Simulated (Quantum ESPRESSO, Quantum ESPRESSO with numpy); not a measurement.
# InP: band edges against volume, part 2 of 2

How do the gap and the masses of InP follow its volume? The cell was relaxed beforehand at this level; its volume lies 5.1 % over that of the starting entry.

Quantum ESPRESSO 7.5; DFT PBE, scalar-relativistic, plane waves, PseudoDojo norm-conserving pseudopotentials, table sr-pbe-0.4.1-standard.

So far, gap (eV): step 4 (band edges, V/V0 = 1) 0.434; step 8 (cell volume +2.0 %) 0.325; step 10 (cell volume -4.0 %) 0.658; step 12 (cell volume +4.0 %) 0.219; step 14 (cell volume -6.0 %) 0.774.

The database entry behind the starting cell differs from later determinations by our own check (0.1 to 0.3 % short, probably kX units), so it need not match the best structure at ambient conditions.

## Step 16: Band edges, V/V0 = 1.06

Input file bands.in:

```
&control
  verbosity = 'high'
   calculation = 'bands'
   prefix = 'x'
   outdir = './tmp'
   pseudo_dir = './pseudo'
/
&system
  nbnd = 17
   ibrav = 0
   nat = 2
   ntyp = 2
   ecutwfc = 70.0
   occupations = 'smearing'
   smearing = 'gaussian'
   degauss = 0.001
/
&electrons
  diago_full_acc = .true.
  diago_thr_init = 1.0d-9
   conv_thr = 1.0d-10
   mixing_beta = 0.7
   electron_maxstep = 100
/
ATOMIC_SPECIES
 In    114.8180  In.upf
 P      30.9738  P.upf
CELL_PARAMETERS angstrom
     0.000000000    3.038348780    3.038348780
     3.038348780    0.000000000    3.038348780
     3.038348780    3.038348780    0.000000000
ATOMIC_POSITIONS crystal
 In     0.000000000   0.000000000   0.000000000
 P      0.750000000   0.750000000   0.750000000
K_POINTS crystal
 106
   0.000000000  0.000000000  0.000000000 1
   0.000000000  0.003868546  0.003868546 1
   0.003868546  0.000000000  0.003868546 1
   0.003868546  0.003868546  0.000000000 1
   0.002735475  0.002735475  0.005470950 1
  -0.002735475  0.002735475  0.000000000 1
   0.002735475  0.005470950  0.002735475 1
  -0.002735475  0.000000000  0.002735475 1
      [... 98 more points cut here ...]
```

On the command line:

```sh
$ OMP_NUM_THREADS=1 mpirun -n 4 pw.x -nk 4 -in bands.in > bands.out
```

Wall time 25 s (4 MPI ranks of Arm Neoverse V2, shared host); peak memory 0.17 GiB; 1.7 min of CPU time.

Principal masses from central differences at 0.008 and 0.03 1/Å; none where several bands meet, where no mass tensor could be fitted or where the gap at the point is too small for a parabola; 0.04 and 0.08 1/Å away from Γ, extrapolated to zero step, since the plane-wave count jumps with k. Band extrema:

```tsv
band	point	k1	k2	k3	valleys in the zone	degeneracy	E - E_VBM (eV)	direct gap there (eV)	m1 (m_e)	m2 (m_e)	m3 (m_e)	DOS mass of one valley (m_e)	conductivity mass (m_e)	non-parabolicity (1/eV)
conduction	Γ	0	0	0	1	1	0.1149	0.1149	-	-	-	-	-	-
valence	Γ	0	0	0	1	3	0	0.1149	-	-	-	-	-	-
```

The gap is 0.115 eV, -319 meV against the first member of the series.

## Step 17: Cell, V/V0 = 0.91

The cell differs from the one that the last finished run ended in (a 4.297 → 4.084 Å, b 4.297 → 4.084 Å, c 4.297 → 4.084 Å).

Input file scf.in:

```
&control
   calculation = 'scf'
   prefix = 'x'
   outdir = './tmp'
   pseudo_dir = './pseudo'
   tprnfor = .true.
   tstress = .true.
/
&system
   ibrav = 0
   nat = 2
   ntyp = 2
   ecutwfc = 70.0
   occupations = 'smearing'
   smearing = 'gaussian'
   degauss = 0.001
/
&electrons
   conv_thr = 1.0d-10
   mixing_beta = 0.7
   electron_maxstep = 100
/
ATOMIC_SPECIES
 In    114.8180  In.upf
 P      30.9738  P.upf
CELL_PARAMETERS angstrom
     0.000000000    2.887682683    2.887682683
     2.887682683    0.000000000    2.887682683
     2.887682683    2.887682683    0.000000000
ATOMIC_POSITIONS crystal
 In     0.000000000   0.000000000   0.000000000
 P      0.750000000   0.750000000   0.750000000
K_POINTS automatic
 6 6 6 0 0 0
```

On the command line:

```sh
$ OMP_NUM_THREADS=1 mpirun -n 4 pw.x -nk 4 -in scf.in > scf.out
```

Elapsed: 4.3 s, on 4 MPI ranks; peak memory 0.18 GiB; 17 s of CPU time.

The pressure is 7.05 GPa.

The run ends at a pressure of 7.05 GPa.

## Step 18: Band edges, V/V0 = 0.91

Input file bands.in:

```
&control
  verbosity = 'high'
   calculation = 'bands'
   prefix = 'x'
   outdir = './tmp'
   pseudo_dir = './pseudo'
/
&system
  nbnd = 17
   ibrav = 0
   nat = 2
   ntyp = 2
   ecutwfc = 70.0
   occupations = 'smearing'
   smearing = 'gaussian'
   degauss = 0.001
/
&electrons
  diago_full_acc = .true.
  diago_thr_init = 1.0d-9
   conv_thr = 1.0d-10
   mixing_beta = 0.7
   electron_maxstep = 100
/
ATOMIC_SPECIES
 In    114.8180  In.upf
 P      30.9738  P.upf
CELL_PARAMETERS angstrom
     0.000000000    2.887682683    2.887682683
     2.887682683    0.000000000    2.887682683
     2.887682683    2.887682683    0.000000000
ATOMIC_POSITIONS crystal
 In     0.000000000   0.000000000   0.000000000
 P      0.750000000   0.750000000   0.750000000
K_POINTS crystal
 106
   0.000000000  0.000000000  0.000000000 1
   0.000000000  0.003676712  0.003676712 1
   0.003676712  0.000000000  0.003676712 1
   0.003676712  0.003676712  0.000000000 1
   0.002599828  0.002599828  0.005199656 1
  -0.002599828  0.002599828  0.000000000 1
   0.002599828  0.005199656  0.002599828 1
  -0.002599828  0.000000000  0.002599828 1
      [... 98 more points cut here ...]
```

On the command line:

```sh
$ OMP_NUM_THREADS=1 mpirun -n 4 pw.x -nk 4 -in bands.in > bands.out
```

The job ended after 24 s (4 MPI ranks; peak memory 0.18 GiB; 95 s of CPU time).

Principal masses from central differences at 0.008 and 0.03 1/Å; none where several bands meet, where no mass tensor could be fitted or where the gap at the point is too small for a parabola; 0.04 and 0.08 1/Å away from Γ, extrapolated to zero step, since the plane-wave count jumps with k. Band extrema:

```tsv
band	point	k1	k2	k3	valleys in the zone	degeneracy	E - E_VBM (eV)	direct gap there (eV)	m1 (m_e)	m2 (m_e)	m3 (m_e)	DOS mass of one valley (m_e)	conductivity mass (m_e)	non-parabolicity (1/eV)
conduction	Γ	0	0	0	1	1	0.9512	0.9512	0.072	0.072	0.072	0.072	0.072	1.2
valence	Γ	0	0	0	1	3	0	0.9512	-	-	-	-	-	-
```

The gap is 0.951 eV, +518 meV against the first member of the series.

## Step 19: Cell, V/V0 = 0.88

The cell differs from the one that the last finished run ended in (a 4.084 → 4.038 Å, b 4.084 → 4.038 Å, c 4.084 → 4.038 Å).

scf.in, as its differences from that of step 17:

```diff
@@ -26,5 +26,5 @@
 CELL_PARAMETERS angstrom
-     0.000000000    2.887682683    2.887682683
-     2.887682683    0.000000000    2.887682683
-     2.887682683    2.887682683    0.000000000
+     0.000000000    2.855594664    2.855594664
+     2.855594664    0.000000000    2.855594664
+     2.855594664    2.855594664    0.000000000
 ATOMIC_POSITIONS crystal
```

On the command line:

```sh
$ OMP_NUM_THREADS=1 mpirun -n 4 pw.x -nk 4 -in scf.in > scf.out
```

Run time: 3.9 s. Hardware: 4 MPI ranks; peak memory 0.18 GiB; 15 s of CPU time.

The pressure is 10.31 GPa.

The run ends at a pressure of 10.31 GPa.

## Step 20: Band edges, V/V0 = 0.88

Input file bands.in:

```
&control
  verbosity = 'high'
   calculation = 'bands'
   prefix = 'x'
   outdir = './tmp'
   pseudo_dir = './pseudo'
/
&system
  nbnd = 17
   ibrav = 0
   nat = 2
   ntyp = 2
   ecutwfc = 70.0
   occupations = 'smearing'
   smearing = 'gaussian'
   degauss = 0.001
/
&electrons
  diago_full_acc = .true.
  diago_thr_init = 1.0d-9
   conv_thr = 1.0d-10
   mixing_beta = 0.7
   electron_maxstep = 100
/
ATOMIC_SPECIES
 In    114.8180  In.upf
 P      30.9738  P.upf
CELL_PARAMETERS angstrom
     0.000000000    2.855594664    2.855594664
     2.855594664    0.000000000    2.855594664
     2.855594664    2.855594664    0.000000000
ATOMIC_POSITIONS crystal
 In     0.000000000   0.000000000   0.000000000
 P      0.750000000   0.750000000   0.750000000
K_POINTS crystal
 106
   0.000000000  0.000000000  0.000000000 1
   0.000000000  0.003635856  0.003635856 1
   0.003635856  0.000000000  0.003635856 1
   0.003635856  0.003635856  0.000000000 1
   0.002570938  0.002570938  0.005141877 1
  -0.002570938  0.002570938  0.000000000 1
   0.002570938  0.005141877  0.002570938 1
  -0.002570938  0.000000000  0.002570938 1
      [... 98 more points cut here ...]
```

On the command line:

```sh
$ OMP_NUM_THREADS=1 mpirun -n 4 pw.x -nk 4 -in bands.in > bands.out
```

It took 23 s on 4 MPI ranks; peak memory 0.18 GiB.

Principal masses from central differences at 0.008 and 0.03 1/Å; none where several bands meet, where no mass tensor could be fitted or where the gap at the point is too small for a parabola; 0.04 and 0.08 1/Å away from Γ, extrapolated to zero step, since the plane-wave count jumps with k. Band extrema:

```tsv
band	point	k1	k2	k3	valleys in the zone	degeneracy	E - E_VBM (eV)	direct gap there (eV)	m1 (m_e)	m2 (m_e)	m3 (m_e)	DOS mass of one valley (m_e)	conductivity mass (m_e)	non-parabolicity (1/eV)
conduction	Γ	0	0	0	1	1	1.133	1.133	0.0838	0.0838	0.0838	0.0838	0.0838	1
valence	Γ	0	0	0	1	3	0	1.133	-	-	-	-	-	-
```

The gap is 1.133 eV, +699 meV against the first member of the series.

## Step 21: The series

This step: DFT PBE, scalar-relativistic, plane waves, PseudoDojo norm-conserving pseudopotentials, table sr-pbe-0.4.1-standard (Quantum ESPRESSO with numpy post-processing).

Volume imposed; symmetry fixes shape and sites; hole masses are thermal values and scatter by a few per cent. Series, by row:

```tsv
V/V0	strain of the first free axis	strain of the second free axis	pressure (GPa)	volume (Å³/atom)	gap (eV)	VBM	CBM	electron conductivity mass (m_e)	hole conductivity mass (m_e)
0.88	-	-	10.31	23.29	1.133	Γ	Γ	0.0838	0.497
0.91	-	-	7.05	24.08	0.9512	Γ	Γ	0.072	0.514
0.94	-	-	4.3	24.87	0.7737	Γ	Γ	0.06	0.531
0.96	-	-	2.71	25.4	0.6581	Γ	Γ	0.052	0.544
0.98	-	-	1.29	25.93	0.5446	Γ	Γ	0.0438	0.556
1	-	-	0.03	26.46	0.4336	Γ	Γ	0.0357	0.566
1.02	-	-	-1.1	26.99	0.3249	Γ	Γ	0.0275	0.579
1.04	-	-	-2.11	27.52	0.2186	Γ	Γ	0.0194	0.574
1.06	-	-	-3.01	28.05	0.1149	Γ	Γ	-	-
```

## Step 22: Outcome

| Property | Result |
| --- | --- |
| V/V0 = 0.88 | gap 1.133 eV, electron conductivity mass 0.0838 mₑ, pressure 10.3 GPa |
| V/V0 = 0.91 | gap 0.951 eV, electron conductivity mass 0.072 mₑ, pressure 7.0 GPa |
| V/V0 = 0.94 | gap 0.774 eV, electron conductivity mass 0.06 mₑ, pressure 4.3 GPa |
| V/V0 = 0.96 | gap 0.658 eV, electron conductivity mass 0.052 mₑ, pressure 2.7 GPa |
| V/V0 = 0.98 | gap 0.545 eV, electron conductivity mass 0.0438 mₑ, pressure 1.3 GPa |
| V/V0 = 1 | gap 0.434 eV, electron conductivity mass 0.0357 mₑ, pressure 0.0 GPa |
| V/V0 = 1.02 | gap 0.325 eV, electron conductivity mass 0.0275 mₑ, pressure -1.1 GPa |
| V/V0 = 1.04 | gap 0.219 eV, electron conductivity mass 0.0194 mₑ, pressure -2.1 GPa |
| V/V0 = 1.06 | gap 0.115 eV, pressure -3.0 GPa |

A parabola through the 5 volumes nearest rest with the conduction minimum at Γ gives dE_g/dlnV = -5.49 eV at V/V0 = 1, and the pressures give a bulk modulus of 60 GPa there, so the gap moves by 92 meV/GPa. The structure type is kept, and no dislocations or phase changes relieve the strain. Masses in the series are curvatures where the edge is a single band and thermal averages where it is degenerate or crowded, so they are not all alike in kind. Semilocal functionals usually give gaps that are too small, and light masses that are too light along with them. Spin–orbit coupling is left out, which can shift and split bands of the heavier elements.

[Launcher and loader lines and one remark on files are left out of these logs.]

[Logs are printed without paths, hosts, clocks, repeated set-up lines and the standing remarks that a program may print on its own settings, such as how far it seeks lower states.]

[Hosts, paths, dates, database ids (printed as entryN), source tags and the programs' standing remarks are cut or masked in the printed files.]
